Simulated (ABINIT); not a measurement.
Planning a run of ABINIT 10.8.3 on PtSeS (P3m1). The input:

```
acell 3*1.0 Angstrom
rprim 
  3.682483399834 -0.000000000008 0.000000000000
  -1.841241699910 3.189124173275 0.000000000000
  0.000000000000 0.000000000000 5.426380000000
ntypat 3
znucl 78 34 16
natom 3
typat 1 2 3
xred 
  0.333333333333 0.666666666667 0.008069000000
  -0.000000000000 0.000000000000 0.761670000000
  0.666666666667 0.333333333333 0.230261000000
pp_dirpath "pseudos"
pseudos "Pt.upf, Se.upf, S.upf"
ecut 48
ngkpt 3 3 2
nshiftk 1
shiftk 0 0 0
kptopt 1
chksymbreak 0
istwfk *1
occopt 1
irdwfk 1
optdriver 4
nband 50
gwcalctyp 28
ecutsigx 48
symsigma 0
nkptgw 6
kptgw 
  0.0000000000 0.0000000000 0.0000000000
  0.3333333333 0.0000000000 0.0000000000
  0.3333333333 0.3333333333 0.0000000000
  0.0000000000 0.0000000000 0.5000000000
  0.3333333333 0.0000000000 0.5000000000
  0.3333333333 0.3333333333 0.5000000000
bdgw 
  16 30
  16 30
  16 30
  16 30
  16 30
  16 30
ecuteps 3.2
irdscr 1
ppmodel 1
irdqps 1
rhoqpmix 0.3
indata_prefix "in"
outdata_prefix "out"
tmpdata_prefix "tmp"
```

```sh
OMP_NUM_THREADS=1 mpirun -n 4 abinit run.abi > log
```

**Question.** How long will it take on 4 MPI ranks of Arm Neoverse V1, shared host, and how much memory?

It took 28 s; on shared hardware allow 14 s to 57 s. Peak host memory was 1.3 GiB.

[Paths, hosts, dates, memory and timing lines, banners, echoed tables and standing remarks are left out of the program output.]

[Logs are printed without paths, hosts, clocks, repeated set-up lines and the standing remarks that a program may print on its own settings, such as how far it seeks lower states.]

[Runs of the session that timed out or met a known fault of the program may be left out.]

[Hosts, paths, dates, database ids (printed as entryN), source tags and the programs' standing remarks are cut or masked in the printed files.]

[G0W0 gaps are taken among the corrected bands and points alone; a level outside them can change the order at an edge.]

[Where the unnamed code stands beside ABINIT at settings called matched, ABINIT's density can come from a denser mesh and the files from another edition; pairs whose starting gaps differed by over 0.03 eV were left out, so agreement reads better than it is.]
